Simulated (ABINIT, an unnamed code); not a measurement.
# Na2H6Pt (Fm-3m): Bethe-Salpeter spectra with ABINIT, part 3 of 4

Wanted: excitons and ε₂ of Na2H6Pt (Fm-3m), with cost.

ABINIT 10.8.3.22 (patched build) and the unnamed code; LDA and many-body steps on it, plane waves. Known limits of the many-body steps: not at the basis limit; no spin polarisation; d states lean on the start; no spin-orbit coupling; coarse k mesh; bindings not settled in the k mesh.

So far. Step 7 (Beyond Tamm-Dancoff): The lowest state lies at 5.230 eV, 1.022 eV under the direct gap. Step 9 (Dielectric constant by perturbation theory): The field response gives a mean ε∞ of 3.46, which the model screening below takes as its input.

### 10. Model screening

This step: ABINIT 10.8.3.22 (patched build); Bethe-Salpeter equation on LDA with a scissors shift, plane waves, norm-conserving pseudopotentials.

run.abi reads:

```
acell 3*1.0 Angstrom
rprim 
  0.000000000000 3.629315950000 3.629315950000
  3.629315950000 0.000000000000 3.629315950000
  3.629315950000 3.629315950000 0.000000000000
ntypat 3
znucl 11 1 78
natom 9
typat 1 1 2 2 2 2 2 2 3
xred 
  0.750000000000 0.750000000000 0.750000000000
  0.250000000000 0.250000000000 0.250000000000
  0.774464350000 0.774464350000 0.225535650000
  0.225535650000 0.774464350000 0.225535650000
  0.774464350000 0.225535650000 0.225535650000
  0.225535650000 0.225535650000 0.774464350000
  0.774464350000 0.225535650000 0.774464350000
  0.225535650000 0.774464350000 0.774464350000
  0.000000000000 0.000000000000 0.000000000000
pp_dirpath "pseudos"
pseudos "Na.upf, H.upf, Pt.upf"
ecut 38
ngkpt 2 2 2
nshiftk 1
shiftk 0 0 0
kptopt 1
chksymbreak 0
istwfk *1
occopt 1
irdwfk 1
optdriver 99
bs_calctype 1
mbpt_sciss 2.137 eV
bs_loband 14
nband 27
bs_exchange_term 1
bs_coulomb_term 21
bs_coupling 0
bs_algorithm 2
bs_freq_mesh 0 12 0.1 eV
zcut 0.15 eV
ecuteps 3.6
ecutwfn 19
inclvkb 2
mdf_epsinf 3.46
irdden 1
bs_haydock_niter 300
bs_haydock_tol -0.02 0
indata_prefix "in"
outdata_prefix "out"
tmpdata_prefix "tmp"
```

The run is started by

```bash
> abinit run.abi > log
```

Numbers of over 12 decimals in the logs are rounded to 6 here.

The log of the run:

```text
.Version 10.8.3.22 of ABINIT. v10.8.2 released Aug 2026.

 Symmetries : space group Fm -3 m (#225); Bravais cF (face-center cubic)
[... echo of the input left out ...]
== DATASET  1 ==================================================================
-   mpi_nproc: 1, omp_nthreads: -1 (-1 if OMP is not activated)

--- !DatasetInfo
iteration_state: {dtset: 1, }
dimensions: {natom: 9, nkpt: 3, mband: 27, nsppol: 1, nspinor: 1, nspden: 1, mpw: 2637, }
cutoff_energies: {ecut:  19.0, pawecutdg:  -1.0, }
[...]
0.1000   4.5736   0.0037   3.5974   0.0013   3.9812   0.0021
   0.2000   4.5772   0.0073   3.5987   0.0026   3.9833   0.0041
[...]
0.8000   4.6522   0.0309   3.6247   0.0105   4.0250   0.0170
   0.9000   4.6741   0.0353   3.6322   0.0119   4.0370   0.0193

== END DATASET(S) ==============================================================
================================================================================

 -outvars: echo values of variables after computation  --------
           etotal      0.0000000000E+00
            nband          27
             nkpt           3
          spgroup         225
 [... the other variables as echoed above ...]

 Calculation completed.
```

This step gave:

```yaml
direct_gap_of_the_transition_levels: 6.252 eV
transitions_in_the_window: 384
coulomb_term_of_one_mesh_cell: 1.291 eV
```

The ε₂ has structure finer than the step of the table below, so its rows give means over 0.25 eV, whole bins alone (the curve runs from 0 to 11.9 eV). Peaks (eV: height): BSE 5.200: 13.4, 6.800: 28.0, 7.700: 7.21; no electron-hole interaction 6.300: 11.7, 7.800: 22.3, 8.800: 10.6, 9.600: 7.38, 10.600: 5.56; Kohn-Sham, no shift 4.100: 12.6, 5.700: 21.4, 6.700: 10.6, 7.500: 7.45, 8.400: 5.38.

Mean over the three Cartesian directions of q; broadening 0.15 eV; transition window only. Limits: finite bands, cutoff and mesh; no spin polarisation; d states lean on the start; no spin-orbit coupling; coarse k mesh; exciton not shown settled in the k mesh. The ε₂ by photon energy; means over each step:

```csv
photon energy (eV),BSE,no electron-hole interaction,"Kohn-Sham, no shift"
0.25,0.00516,0.00325,0.00918
0.50,0.0104,0.00650,0.0187
0.75,0.0159,0.00985,0.0288
1.00,0.0217,0.0134,0.0399
1.25,0.0280,0.0171,0.0525
1.50,0.0349,0.0210,0.0673
1.75,0.0428,0.0254,0.0852
2.00,0.0518,0.0301,0.108
2.25,0.0624,0.0354,0.137
2.50,0.0751,0.0415,0.178
2.75,0.0909,0.0484,0.238
3.00,0.111,0.0565,0.334
3.25,0.137,0.0661,0.511
3.50,0.173,0.0777,0.920
3.75,0.225,0.0921,2.29
4.00,0.306,0.110,8.12
4.25,0.447,0.134,7.72
4.50,0.740,0.167,2.65
4.75,1.55,0.214,2.42
5.00,5.26,0.287,4.71
5.25,10.7,0.410,4.91
5.50,4.28,0.660,12.0
5.75,2.03,1.32,17.1
6.00,2.71,4.20,6.75
6.25,4.49,10.1,3.29
6.50,7.28,4.59,5.75
6.75,21.0,2.18,8.02
7.00,13.7,3.35,3.23
7.25,4.29,4.98,3.45
7.50,4.01,6.50,6.05
7.75,5.78,17.2,2.76
8.00,2.49,12.2,1.87
8.25,1.69,4.30,3.21
8.50,3.26,3.66,4.53
8.75,2.89,8.12,2.83
9.00,1.31,5.51,1.54
9.25,1.46,2.69,0.716
9.50,3.20,5.03,0.456
9.75,2.11,4.83,0.581
10.00,1.42,1.99,0.737
10.25,2.75,2.18,0.454
10.50,1.76,4.36,0.686
10.75,0.915,3.65,1.72
11.00,1.07,2.33,1.11
11.25,0.608,1.06,0.706
11.50,0.645,0.550,1.22
11.75,1.67,0.459,1.04
```

### 11. Empty states on the mesh, 4×4×4 mesh, 42 bands

This step: DFT, LDA, plane waves, norm-conserving pseudopotentials.

Edit run.abi of step 10 so:

```diff
@@ -22,28 +22,15 @@
 ecut 38
-ngkpt 2 2 2
+ngkpt 4 4 4
 nshiftk 1
-shiftk 0 0 0
-kptopt 1
+shiftk 0.11 0.21 0.31
+kptopt 3
 chksymbreak 0
+iscf -2
+irdden 1
 istwfk *1
-occopt 1
-irdwfk 1
-optdriver 99
-bs_calctype 1
-mbpt_sciss 2.137 eV
-bs_loband 14
-nband 27
-bs_exchange_term 1
-bs_coulomb_term 21
-bs_coupling 0
-bs_algorithm 2
-bs_freq_mesh 0 12 0.1 eV
-zcut 0.15 eV
-ecuteps 3.6
-ecutwfn 19
-inclvkb 2
-mdf_epsinf 3.46
-irdden 1
-bs_haydock_niter 300
-bs_haydock_tol -0.02 0
+nband 42
+nbdbuf 4
+tolwfr 1e-09
+nstep 60
+prtvol 0
 indata_prefix "in"
```

The run is started by

```bash
> abinit run.abi > log
```

The log of the run:

```text
.Version 10.8.3.22 of ABINIT. v10.8.2 released Aug 2026.

 Symmetries : space group Fm -3 m (#225); Bravais cF (face-center cubic)
[... echo of the input left out ...]
== DATASET  1 ==================================================================
-   mpi_nproc: 1, omp_nthreads: -1 (-1 if OMP is not activated)

--- !DatasetInfo
iteration_state: {dtset: 1, }
dimensions: {natom: 9, nkpt: 64, mband: 42, nsppol: 1, nspinor: 1, nspden: 1, mpw: 7263, }
cutoff_energies: {ecut:  38.0, pawecutdg:  -1.0, }
[...]
0.30959    0.31427    0.31495    0.34226    0.34526    0.35303    0.39373    0.44000
   0.57482    0.58452    0.66390    0.66881    0.68247    0.68445    0.68481    0.68776
   0.75481    0.75634
 prteigrs : prtvol=0 or 1, do not print more k-points.

== END DATASET(S) ==============================================================
================================================================================

 -outvars: echo values of variables after computation  --------
            nband          42
             nkpt          64
          spgroup         225
 [... the other variables as echoed above ...]

 Calculation completed.
```

Numbers from this step:

* gap: 3.369 eV
* k of the valence top: -0.2225, -0.1975, -0.4225
* k of the conduction bottom: 0.0275, -0.4475, -0.4225
* least direct gap: 4.173 eV
* k points computed: 64
* lowest point of the top converged band, above the valence top: 15.58 eV

On this mesh the gap is 3.369 eV.

### 12. Denser, shifted k mesh (4×4×4)

This step: Bethe-Salpeter equation on LDA with a scissors shift, plane waves, norm-conserving pseudopotentials.

Edit run.abi of step 11 so:

```diff
@@ -27,10 +27,23 @@
 chksymbreak 0
-iscf -2
+istwfk *1
+occopt 1
+irdwfk 1
+optdriver 99
+bs_calctype 1
+mbpt_sciss 2.137 eV
+bs_loband 14
+nband 27
+bs_exchange_term 1
+bs_coulomb_term 21
+bs_coupling 0
+bs_algorithm 2
+bs_freq_mesh 0 12 0.1 eV
+zcut 0.15 eV
+ecuteps 3
+ecutwfn 19
+inclvkb 2
+mdf_epsinf 3.46
 irdden 1
-istwfk *1
-nband 42
-nbdbuf 4
-tolwfr 1e-09
-nstep 60
-prtvol 0
+bs_haydock_niter 300
+bs_haydock_tol -0.02 0
 indata_prefix "in"
```

The run is started by

```bash
> abinit run.abi > log
```

The log of the run:

```text
.Version 10.8.3.22 of ABINIT. v10.8.2 released Aug 2026.

 Symmetries : space group Fm -3 m (#225); Bravais cF (face-center cubic)
[... echo of the input left out ...]
== DATASET  1 ==================================================================
-   mpi_nproc: 1, omp_nthreads: -1 (-1 if OMP is not activated)

--- !DatasetInfo
iteration_state: {dtset: 1, }
dimensions: {natom: 9, nkpt: 64, mband: 27, nsppol: 1, nspinor: 1, nspden: 1, mpw: 2592, }
cutoff_energies: {ecut:  19.0, pawecutdg:  -1.0, }
[...]
0.1000   3.6186   0.0021   2.9577   0.0008   3.2149   0.0012
   0.2000   3.6208   0.0043   2.9585   0.0017   3.2161   0.0025
[...]
0.8000   3.6645   0.0179   2.9753   0.0068   3.2413   0.0102
   0.9000   3.6772   0.0204   2.9801   0.0077   3.2486   0.0116

== END DATASET(S) ==============================================================
================================================================================

 -outvars: echo values of variables after computation  --------
           etotal      0.0000000000E+00
            nband          27
             nkpt          64
          spgroup         225
 [... the other variables as echoed above ...]

 Calculation completed.
```

This step gave:

```yaml
direct_gap_of_the_transition_levels: 6.310 eV
transitions_in_the_window: 3072
coulomb_term_of_one_mesh_cell: 0.6457 eV
```

### 13. Empty states on the mesh, 4×4×4 mesh, 42 bands

This step: DFT, LDA, plane waves, norm-conserving pseudopotentials.

Edit run.abi of step 12 so:

```diff
@@ -27,23 +27,10 @@
 chksymbreak 0
+iscf -2
+irdden 1
 istwfk *1
-occopt 1
-irdwfk 1
-optdriver 99
-bs_calctype 1
-mbpt_sciss 2.137 eV
-bs_loband 14
-nband 27
-bs_exchange_term 1
-bs_coulomb_term 21
-bs_coupling 0
-bs_algorithm 2
-bs_freq_mesh 0 12 0.1 eV
-zcut 0.15 eV
-ecuteps 3
-ecutwfn 19
-inclvkb 2
-mdf_epsinf 3.46
-irdden 1
-bs_haydock_niter 300
-bs_haydock_tol -0.02 0
+nband 42
+nbdbuf 4
+tolwfr 1e-09
+nstep 60
+prtvol 0
 indata_prefix "in"
```

The run is started by

```bash
> abinit run.abi > log
```

The log of the run:

```text
.Version 10.8.3.22 of ABINIT. v10.8.2 released Aug 2026.

 Symmetries : space group Fm -3 m (#225); Bravais cF (face-center cubic)
[... echo of the input left out ...]
== DATASET  1 ==================================================================
-   mpi_nproc: 1, omp_nthreads: -1 (-1 if OMP is not activated)

--- !DatasetInfo
iteration_state: {dtset: 1, }
dimensions: {natom: 9, nkpt: 64, mband: 42, nsppol: 1, nspinor: 1, nspden: 1, mpw: 7263, }
cutoff_energies: {ecut:  38.0, pawecutdg:  -1.0, }
[...]
0.30959    0.31427    0.31495    0.34226    0.34526    0.35303    0.39373    0.44000
   0.57482    0.58452    0.66390    0.66881    0.68247    0.68445    0.68481    0.68776
   0.75481    0.75634
 prteigrs : prtvol=0 or 1, do not print more k-points.

== END DATASET(S) ==============================================================
================================================================================

 -outvars: echo values of variables after computation  --------
            nband          42
             nkpt          64
          spgroup         225
 [... the other variables as echoed above ...]

 Calculation completed.
```

Numbers from this step:

- gap: 3.369 eV
- k of the valence top: -0.2225, -0.1975, -0.4225
- k of the conduction bottom: 0.0275, -0.4475, -0.4225
- least direct gap: 4.173 eV
- k points computed: 64
- lowest point of the top converged band, above the valence top: 15.58 eV

On this mesh the gap is 3.369 eV.

### 14. Denser, shifted k mesh (4×4×4)

This step: Bethe-Salpeter equation on LDA with a scissors shift, plane waves, norm-conserving pseudopotentials.

Edit run.abi of step 13 so:

```diff
@@ -27,10 +27,23 @@
 chksymbreak 0
-iscf -2
+istwfk *1
+occopt 1
+irdwfk 1
+optdriver 99
+bs_calctype 1
+mbpt_sciss 2.137 eV
+bs_loband 14
+nband 27
+bs_exchange_term 1
+bs_coulomb_term 21
+bs_coupling 0
+bs_algorithm 2
+bs_freq_mesh 0 12 0.1 eV
+zcut 0.15 eV
+ecuteps 3
+ecutwfn 19
+inclvkb 2
+mdf_epsinf 3.46
 irdden 1
-istwfk *1
-nband 42
-nbdbuf 4
-tolwfr 1e-09
-nstep 60
-prtvol 0
+bs_haydock_niter 300
+bs_haydock_tol -0.02 0
 indata_prefix "in"
```

The run is started by

```bash
> abinit run.abi > log
```

The log of the run:

```text
.Version 10.8.3.22 of ABINIT. v10.8.2 released Aug 2026.

 Symmetries : space group Fm -3 m (#225); Bravais cF (face-center cubic)
[... echo of the input left out ...]
== DATASET  1 ==================================================================
-   mpi_nproc: 1, omp_nthreads: -1 (-1 if OMP is not activated)

--- !DatasetInfo
iteration_state: {dtset: 1, }
dimensions: {natom: 9, nkpt: 64, mband: 27, nsppol: 1, nspinor: 1, nspden: 1, mpw: 2592, }
cutoff_energies: {ecut:  19.0, pawecutdg:  -1.0, }
[...]
0.1000   3.6186   0.0021   2.9577   0.0008   3.2149   0.0012
   0.2000   3.6208   0.0043   2.9585   0.0017   3.2161   0.0025
[...]
0.8000   3.6645   0.0179   2.9753   0.0068   3.2413   0.0102
   0.9000   3.6772   0.0204   2.9801   0.0077   3.2486   0.0116

== END DATASET(S) ==============================================================
================================================================================

 -outvars: echo values of variables after computation  --------
           etotal      0.0000000000E+00
            nband          27
             nkpt          64
          spgroup         225
 [... the other variables as echoed above ...]

 Calculation completed.
```

Numbers from this step:

- direct gap of the transition levels: 6.310 eV
- transitions in the window: 3072
- Coulomb term of one mesh cell: 0.6457 eV

The ε₂ has structure finer than the step of the table below, so its rows give means over 0.5 eV, whole bins alone (the curve runs from 0 to 11.9 eV). Peaks (eV: height): BSE 6.30: 8.00, 7.30: 6.38, 8.00: 6.82, 8.80: 5.21; no electron-hole interaction 7.20: 6.23, 7.90: 6.62, 8.90: 6.12, 9.80: 5.49; Kohn-Sham, no shift 5.10: 6.26, 5.80: 6.68, 6.70: 6.18, 7.60: 5.41.

Mean over the three Cartesian directions of q; broadening 0.15 eV; transition window only. Limits: finite bands, cutoff and mesh; no spin polarisation; d states lean on the start; no spin-orbit coupling; exciton not shown settled in the k mesh. ε₂ against photon energy; means over each step:

```csv
photon energy (eV),BSE,no electron-hole interaction,"Kohn-Sham, no shift"
0.5,0.00630,0.00418,0.0109
1.0,0.0130,0.00858,0.0230
1.5,0.0207,0.0134,0.0378
2.0,0.0300,0.0190,0.0577
2.5,0.0420,0.0257,0.0883
3.0,0.0586,0.0343,0.143
3.5,0.0838,0.0457,0.279
4.0,0.126,0.0620,1.10
4.5,0.212,0.0873,2.98
5.0,0.472,0.132,5.80
5.5,2.50,0.231,5.40
6.0,5.50,0.714,5.47
6.5,6.53,2.31,4.82
7.0,4.88,5.36,4.37
7.5,5.21,5.37,4.70
8.0,5.63,5.98,3.73
8.5,3.80,4.39,3.54
9.0,3.92,4.97,2.63
9.5,2.33,4.25,1.74
10.0,2.50,4.33,1.37
10.5,1.45,3.41,1.05
11.0,1.05,3.00,0.875
11.5,1.10,1.97,0.744
```

[end of part 3 of 4]

[Paths, hosts, dates, memory and timing lines, banners, echoed tables and standing remarks are left out of the program output.]

[Logs are printed without paths, hosts, clocks, repeated set-up lines and the standing remarks that a program may print on its own settings, such as how far it seeks lower states.]

[Runs of the session that timed out or met a known fault of the program may be left out.]

[Hosts, paths, dates, database ids (printed as entryN), source tags and the programs' standing remarks are cut or masked in the printed files.]

[G0W0 gaps are taken among the corrected bands and points alone; a level outside them can change the order at an edge.]

[Where the unnamed code stands beside ABINIT at settings called matched, ABINIT's density can come from a denser mesh and the files from another edition; pairs whose starting gaps differed by over 0.03 eV were left out, so agreement reads better than it is.]
